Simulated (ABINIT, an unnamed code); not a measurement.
# Excitons of B2O3 (Cmc2_1): kernels and approximations, part 2 of 3

Aim: the absorption spectrum of B2O3 (Cmc2_1) with electron-hole interaction, and what each part of the kernel does.

ABINIT 10.8.3 and the unnamed code; LDA and many-body steps on it, plane waves. Known limits of the many-body steps: not at the basis limit; coarse k mesh; bindings not settled in the k mesh.

So far. Step 4 (Self-energy, 3×3×2 mesh, 60 bands, screening to 98 eV): The gap on the mesh goes from 8.48 eV to 11.43 eV, a correction of +2.95 eV. Step 5 (Excitons): The lowest state lies at 10.238 eV, 1.442 eV under the direct gap.

## 6. Triplet (no exchange term)

Level of this step: Bethe-Salpeter equation on LDA with a scissors shift, plane waves, norm-conserving pseudopotentials (ABINIT).

run.abi

```
acell 3*1.0 Angstrom
rprim 
  3.908652957500 -2.309224812200 0.000000000000
  3.908652957500 2.309224812200 0.000000000000
  0.000000000000 0.000000000000 4.133428500000
ntypat 2
znucl 5 8
natom 10
typat 1 1 1 1 2 2 2 2 2 2
xred 
  0.324448730000 0.005559930000 0.432205470000
  0.675551270000 0.994440070000 0.932205470000
  0.005559930000 0.324448730000 0.932205470000
  0.994440070000 0.675551270000 0.432205470000
  0.245118930000 0.754881070000 0.499814370000
  0.754881070000 0.245118930000 0.999814370000
  0.660523020000 0.921122190000 0.581586350000
  0.339476980000 0.078877810000 0.081586350000
  0.921122190000 0.660523020000 0.081586350000
  0.078877810000 0.339476980000 0.581586350000
pp_dirpath "pseudos"
pseudos "B.upf, O.upf"
ecut 36
ngkpt 3 3 2
nshiftk 1
shiftk 0 0 0
kptopt 1
chksymbreak 0
istwfk *1
occopt 1
irdwfk 1
optdriver 99
bs_calctype 1
mbpt_sciss 2.954 eV
bs_loband 17
nband 30
bs_exchange_term 0
bs_coulomb_term 11
bs_coupling 0
bs_algorithm 1
bs_freq_mesh 0 16 0.1 eV
zcut 0.15 eV
ecuteps 3.6
ecutwfn 18
inclvkb 2
irdscr 1
indata_prefix "in"
outdata_prefix "out"
tmpdata_prefix "tmp"
```

Run with:

```sh
OMP_NUM_THREADS=1 mpirun -n 4 abinit run.abi > log
```

Numbers of over 12 decimals in the logs are rounded to 6 here.

Output:

```text
.Version 10.8.3 of ABINIT. v10.8.2 released Aug 2026.

 Symmetries : space group Cm c 2_1 (# 36); Bravais oC (1-face-center ortho.)
[... echo of the input left out ...]
== DATASET  1 ==================================================================
-   mpi_nproc: 4, omp_nthreads: 1 (-1 if OMP is not activated)

--- !DatasetInfo
iteration_state: {dtset: 1, }
dimensions: {natom: 10, nkpt: 8, mband: 30, nsppol: 1, nspinor: 1, nspden: 1, mpw: 1850, }
cutoff_energies: {ecut:  18.0, pawecutdg:  -1.0, }
electrons: {nelect:   4.80000000E+01, charge:   0.00000000E+00, occopt:   1.00000000E+00, tsmear:   1.00000000E-02, }

 Exciton: Calculation of dielectric properties by solving the Bethe-Salpeter equation
 in frequency domain and reciprocal space on a transitions basis set.
 Based on a program developed by L. Reining, V. Olevano, F. Sottile,
 S. Albrecht, and G. Onida. Incorporated in ABINIT by M. Giantomassi.

.Using double precision arithmetic ; gwpc =  8

[... cell and pseudopotentials left out ...]
--------------------------------------------------------------------------------

 ==== K-mesh for the wavefunctions ====
 Number of points in the irreducible wedge :     8
[... list of points left out ...]
 Together with  4 symmetry operations and time-reversal symmetry
 yields    18 points in the full Brillouin Zone.

 ==== Q-mesh for the screening function ====
 Number of points in the irreducible wedge :     8
[... list of points left out ...]
 Together with  4 symmetry operations and time-reversal symmetry
 yields    18 points in the full Brillouin Zone.

 vcoul_init : cutoff-mode = AUXILIARY_FUNCTION
 q-points for optical limit:   1
     1)      0.000010    0.000020    0.000030
 setmesh: FFT mesh size selected  =    24x   24x   24
[...]
average of density, n =  0.095206
 r_s =    1.3586
 omega_plasma =   29.7637 [eV]

. Writing resonant excitonic Hamiltonian on file out_BSR; file size=   0.01 [Gb].
 Direct diagonalization of the resonant excitonic Hamiltonian, Matrix size= 864
. Using LAPACK sequential version.
 Excitonic eigenvalues in eV up to n=   32
  10.06952  10.11869  10.26471  10.29826  10.35071  10.37278  10.47699  10.54081
  10.57849  10.59128  10.61105  10.63884  10.73595  10.80674  10.81293  10.86324
  10.87433  10.87882  10.97594  10.98737  11.00296  11.02303  11.03649  11.03771
  11.04852  11.05904  11.08828  11.11951  11.15668  11.16320  11.17474  11.17597

 First excitonic eigenvalue=   10.07 [eV]
 Last  excitonic eigenvalue=   17.15 [eV]

 GW  direct gap      11.68  0.00 [eV]
 EXC direct gap      10.07  0.00 [eV]
 EXC binding energy   1.61  0.00 [eV]

 Excitonic eigenvalues up to the GW energy gap [eV]
  1 ( 10.07  0.00)
  2 ( 10.12  0.00)
  3 ( 10.26  0.00)
[...]
90 ( 11.66  0.00)
 91 ( 11.67  0.00)

 Macroscopic dielectric function:
 omega [eV] <KS_RPA_nlf>  <GW_RPA_nlf>  <BSE>
   0.0000   1.7422   0.0000   1.5860   0.0000   1.6997   0.0000
   0.1000   1.7422   0.0002   1.5861   0.0001   1.6997   0.0002
   0.2000   1.7424   0.0004   1.5862   0.0002   1.6999   0.0003
[...]
0.8000   1.7461   0.0015   1.5879   0.0007   1.7030   0.0013
   0.9000   1.7472   0.0017   1.5885   0.0008   1.7039   0.0014

 Writing KS-RPA macroscopic dielectric function without local fields to file: out_RPA_NLF_MDF
 Writing GW-RPA macroscopic dielectric function without local fields to file: out_GW_NLF_MDF
 Writing EXC Macroscopic dielectric function to file: out_EXC_MDF

== END DATASET(S) ==============================================================
================================================================================

 -outvars: echo values of variables after computation  --------
           etotal      0.0000000000E+00
            nband          30
             nkpt           8
          spgroup          36
 [... the other variables as echoed above ...]

 Calculation completed.
```

The lowest triplet lies at 10.070 eV; without spin-orbit coupling triplets are dark, so no spectrum is read.

## 7. Beyond Tamm-Dancoff

Changes to run.abi since step 6:

```diff
@@ -36,5 +36,5 @@
 nband 30
-bs_exchange_term 0
+bs_exchange_term 1
 bs_coulomb_term 11
-bs_coupling 0
+bs_coupling 1
 bs_algorithm 1
```

Output:

```text
.Version 10.8.3 of ABINIT. v10.8.2 released Aug 2026.

 Symmetries : space group Cm c 2_1 (# 36); Bravais oC (1-face-center ortho.)
[... echo of the input left out ...]
== DATASET  1 ==================================================================
-   mpi_nproc: 4, omp_nthreads: 1 (-1 if OMP is not activated)

--- !DatasetInfo
iteration_state: {dtset: 1, }
dimensions: {natom: 10, nkpt: 8, mband: 30, nsppol: 1, nspinor: 1, nspden: 1, mpw: 1850, }
cutoff_energies: {ecut:  18.0, pawecutdg:  -1.0, }
electrons: {nelect:   4.80000000E+01, charge:   0.00000000E+00, occopt:   1.00000000E+00, tsmear:   1.00000000E-02, }

 Exciton: Calculation of dielectric properties by solving the Bethe-Salpeter equation
 in frequency domain and reciprocal space on a transitions basis set.
 Based on a program developed by L. Reining, V. Olevano, F. Sottile,
 S. Albrecht, and G. Onida. Incorporated in ABINIT by M. Giantomassi.

.Using double precision arithmetic ; gwpc =  8

[... cell and pseudopotentials left out ...]
--------------------------------------------------------------------------------

 ==== K-mesh for the wavefunctions ====
 Number of points in the irreducible wedge :     8
[... list of points left out ...]
 Together with  4 symmetry operations and time-reversal symmetry
 yields    18 points in the full Brillouin Zone.

 ==== Q-mesh for the screening function ====
 Number of points in the irreducible wedge :     8
[... list of points left out ...]
 Together with  4 symmetry operations and time-reversal symmetry
 yields    18 points in the full Brillouin Zone.

 vcoul_init : cutoff-mode = AUXILIARY_FUNCTION
 q-points for optical limit:   1
     1)      0.000010    0.000020    0.000030
 setmesh: FFT mesh size selected  =    24x   24x   24
[...]
q = (  0.000000  0.000000  1.243167) [r.l.u.]
 q = (  1.175564  1.175564  0.000000) [r.l.u.]
 q = ( -0.694521  0.694521  0.000000) [r.l.u.]
 q = (  0.000000  0.000000  1.243167) [r.l.u.]
 Number of electrons calculated from density =   47.9395; Expected =   48.0000
 average of density, n =  0.095206
 r_s =    1.3586
 omega_plasma =   29.7637 [eV]

. Writing resonant excitonic Hamiltonian on file out_BSR; file size=   0.01 [Gb].
. Writing coupling excitonic Hamiltonian on file out_BSC; file size=   0.01 [Gb].
. Direct diagonalization of the full excitonic Hamiltonian, Matrix size= 1728
. Using LAPACK sequential version to solve FHv = ev with H positive definite.
 First excitonic eigenvalue:   10.29 [eV].
 Last  excitonic eigenvalue:   17.17 [eV].

 GW  direct gap      11.68  0.00 [eV]
 EXC direct gap      10.29  0.00 [eV]
 EXC binding energy   1.39  0.00 [eV]

 Excitonic eigenvalues up to the GW energy gap [eV]
865 ( 10.29  0.00)
866 ( 10.33  0.00)
867 ( 10.37  0.00)
[...]
950 ( 11.66  0.00)
951 ( 11.67  0.00)

 Macroscopic dielectric function:
 omega [eV] <KS_RPA_nlf>  <GW_RPA_nlf>  <BSE>
   0.0000   1.7422   0.0000   1.5860   0.0000   1.6789   0.0000
   0.1000   1.7422   0.0002   1.5861   0.0001   1.6789   0.0001
   0.2000   1.7424   0.0004   1.5862   0.0002   1.6791   0.0003
[...]
0.8000   1.7461   0.0015   1.5879   0.0007   1.6820   0.0012
   0.9000   1.7472   0.0017   1.5885   0.0008   1.6828   0.0013

 Writing KS-RPA macroscopic dielectric function without local fields to file: out_RPA_NLF_MDF
 Writing GW-RPA macroscopic dielectric function without local fields to file: out_GW_NLF_MDF
 Writing EXC Macroscopic dielectric function to file: out_EXC_MDF

== END DATASET(S) ==============================================================
================================================================================

 -outvars: echo values of variables after computation  --------
           etotal      0.0000000000E+00
            nband          30
             nkpt           8
          spgroup          36
 [... the other variables as echoed above ...]

 Calculation completed.
```

Numbers from this step:

- direct gap of the transition levels: 11.68 eV
- transitions in the window: 864
- lowest state: 10.29 eV
- binding of the lowest state below the direct gap: 1.389 eV
- Coulomb term of one mesh cell: 1.274 eV

The binding is 1.1 times the screened Coulomb term of one mesh cell (1.27 eV), so it is not shown settled.

The lowest state lies at 10.290 eV, 1.389 eV under the direct gap.

## 8. Dielectric constant by perturbation theory

This step: unnamed code; DFT, LDA, linear response to an electric field, plane waves, PAW.

ε∞ sets how strongly the crystal screens. Perturbation theory gives it with local fields and without a sum over empty bands.

input.yaml

```yaml
crystal:
  lattice:
    - [3.9086529575, -2.3092248122, 0.0]
    - [3.9086529575, 2.3092248122, 0.0]
    - [0.0, 0.0, 4.1334285]
  atoms:
    - { symbol: B, position: [0.32444873, 0.00555993, 0.43220547] }
    - { symbol: B, position: [0.67555127, 0.99444007, 0.93220547] }
    - { symbol: B, position: [0.00555993, 0.32444873, 0.93220547] }
    - { symbol: B, position: [0.99444007, 0.67555127, 0.43220547] }
    - { symbol: O, position: [0.24511893, 0.75488107, 0.49981437] }
    - { symbol: O, position: [0.75488107, 0.24511893, 0.99981437] }
    - { symbol: O, position: [0.66052302, 0.92112219, 0.58158635] }
    - { symbol: O, position: [0.33947698, 0.07887781, 0.08158635] }
    - { symbol: O, position: [0.92112219, 0.66052302, 0.08158635] }
    - { symbol: O, position: [0.07887781, 0.33947698, 0.58158635] }
kpoints:
  mp_grid: { grid: [6, 6, 6] }
hamiltonian:
  xc: lda
scf:
  occupations: { method: fixed }
dielectric: {}
```

Run with:

```sh
dft run input.yaml --threads 4 --pin off --max-ram 5529MiB --backend cpu --events-out ev --progress --plain --runs-dir out
```

Output:

```text
Engine: dft, aarch64-unknown-linux-gnu
Pseudopotentials: kind: paw
Pseudopotential: B, paw, valence charge 3, recommended cutoff 420 eV (normal), B.paw
Pseudopotential: O, paw, valence charge 6, recommended cutoff 420 eV (normal), O.paw
Functional definition: SPW92
  exchange = slater_x
  correlation = pw_c
Crystal: 10 atoms, lattice volume = 74.616 Å³
[...]
site 5:
[...]
site 6:
[...]
site 7:
[...]
site 8:
[...]
-0.24755    0.16216   -1.92442
    site 9:
        -1.39120   -0.50782    0.39249
        -0.52194   -1.84673   -0.10145
         0.24755   -0.16216   -1.92442
  Z* charge neutrality: 1.450e-5 e pre-enforcement
  k-mesh period / interband length: 24.8 Å / 1.08 Å = 23.07 at k = (0.0000, 0.0000, 0.0000), direct gap 8.678 eV — 14 or more, which is no proof of convergence
[key lines of the parts left out:]
SCF converged after 9 iterations
Free energy (F): -3940.508911 eV
Fermi energy:    5.619807 eV
```

Elapsed: 45 s, on 4 threads; peak memory 1.2 GiB.

The field response gives a mean ε∞ of 3.03, which the model screening below takes as its input.

## 9. Model screening

This step: ABINIT 10.8.3; Bethe-Salpeter equation on LDA with a scissors shift, plane waves, norm-conserving pseudopotentials.

Changes to run.abi since step 7:

```diff
@@ -34,9 +34,9 @@
 mbpt_sciss 2.954 eV
-bs_loband 17
-nband 30
+bs_loband 15
+nband 34
 bs_exchange_term 1
-bs_coulomb_term 11
-bs_coupling 1
-bs_algorithm 1
-bs_freq_mesh 0 16 0.1 eV
+bs_coulomb_term 21
+bs_coupling 0
+bs_algorithm 2
+bs_freq_mesh 0 18 0.1 eV
 zcut 0.15 eV
@@ -45,3 +45,6 @@
 inclvkb 2
-irdscr 1
+mdf_epsinf 3.03
+irdden 1
+bs_haydock_niter 300
+bs_haydock_tol -0.02 0
 indata_prefix "in"
```

Run with:

```sh
OMP_NUM_THREADS=1 mpirun -n 4 abinit run.abi > log
```

Output:

```text
.Version 10.8.3 of ABINIT. v10.8.2 released Aug 2026.

 Symmetries : space group Cm c 2_1 (# 36); Bravais oC (1-face-center ortho.)
[... echo of the input left out ...]
== DATASET  1 ==================================================================
-   mpi_nproc: 4, omp_nthreads: 1 (-1 if OMP is not activated)

--- !DatasetInfo
iteration_state: {dtset: 1, }
dimensions: {natom: 10, nkpt: 8, mband: 34, nsppol: 1, nspinor: 1, nspden: 1, mpw: 1850, }
cutoff_energies: {ecut:  18.0, pawecutdg:  -1.0, }
[...]
0.1000   2.2041   0.0003   1.9687   0.0001   2.1506   0.0002
   0.2000   2.2044   0.0005   1.9688   0.0003   2.1508   0.0004
[...]
0.8000   2.2095   0.0021   1.9714   0.0010   2.1552   0.0018
   0.9000   2.2109   0.0023   1.9722   0.0012   2.1564   0.0020

== END DATASET(S) ==============================================================
================================================================================

 -outvars: echo values of variables after computation  --------
           etotal      0.0000000000E+00
            nband          34
             nkpt           8
          spgroup          36
 [... the other variables as echoed above ...]

 Calculation completed.
```

This step gave:

- direct gap of the transition levels: 11.68 eV
- transitions in the window: 1800
- Coulomb term of one mesh cell: 1.223 eV

## 10. Empty states on the mesh, 3×3×4 mesh, 46 bands

This step: DFT, LDA, plane waves, norm-conserving pseudopotentials.

Changes to run.abi since step 9:

```diff
@@ -23,28 +23,15 @@
 ecut 36
-ngkpt 3 3 2
+ngkpt 3 3 4
 nshiftk 1
-shiftk 0 0 0
-kptopt 1
+shiftk 0.11 0.21 0.31
+kptopt 3
 chksymbreak 0
+iscf -2
+irdden 1
 istwfk *1
-occopt 1
-irdwfk 1
-optdriver 99
-bs_calctype 1
-mbpt_sciss 2.954 eV
-bs_loband 15
-nband 34
-bs_exchange_term 1
-bs_coulomb_term 21
-bs_coupling 0
-bs_algorithm 2
-bs_freq_mesh 0 18 0.1 eV
-zcut 0.15 eV
-ecuteps 3.6
-ecutwfn 18
-inclvkb 2
-mdf_epsinf 3.03
-irdden 1
-bs_haydock_niter 300
-bs_haydock_tol -0.02 0
+nband 46
+nbdbuf 4
+tolwfr 1e-09
+nstep 60
+prtvol 0
 indata_prefix "in"
```

Output:

```text
.Version 10.8.3 of ABINIT. v10.8.2 released Aug 2026.

 Symmetries : space group Cm c 2_1 (# 36); Bravais oC (1-face-center ortho.)
[... echo of the input left out ...]
== DATASET  1 ==================================================================
-   mpi_nproc: 4, omp_nthreads: 1 (-1 if OMP is not activated)

--- !DatasetInfo
iteration_state: {dtset: 1, }
dimensions: {natom: 10, nkpt: 36, mband: 46, nsppol: 1, nspinor: 1, nspden: 1, mpw: 5215, }
cutoff_energies: {ecut:  36.0, pawecutdg:  -1.0, }
[...]
0.42074    0.43694    0.45452    0.48861    0.49131    0.53437    0.55356    0.55684
   0.58088    0.58848    0.60912    0.61724    0.62795    0.64296    0.66259    0.70454
   0.70553    0.76086    0.77155    0.84391    0.85940    0.86320
 prteigrs : prtvol=0 or 1, do not print more k-points.

== END DATASET(S) ==============================================================
================================================================================

 -outvars: echo values of variables after computation  --------
            nband          46
             nkpt          36
          spgroup          36
 [... the other variables as echoed above ...]

 Calculation completed.
```

Numbers from this step:

- gap: 8.589 eV
- k of the valence top: 0.0367, 0.07, -0.4225
- k of the conduction bottom: 0.0367, 0.07, 0.0775
- least direct gap: 8.854 eV
- k points computed: 36
- lowest point of the top converged band, above the valence top: 16.67 eV

On this mesh the gap is 8.589 eV.

[end of part 2 of 3]

[Paths, hosts, dates, memory and timing lines, banners, echoed tables and standing remarks are left out of the program output.]

[Logs are printed without paths, hosts, clocks, repeated set-up lines and the standing remarks that a program may print on its own settings, such as how far it seeks lower states.]

[Runs of the session that timed out or met a known fault of the program may be left out.]

[Hosts, paths, dates, database ids (printed as entryN), source tags and the programs' standing remarks are cut or masked in the printed files.]

[G0W0 gaps are taken among the corrected bands and points alone; a level outside them can change the order at an edge.]

[Where the unnamed code stands beside ABINIT at settings called matched, ABINIT's density can come from a denser mesh and the files from another edition; pairs whose starting gaps differed by over 0.03 eV were left out, so agreement reads better than it is.]
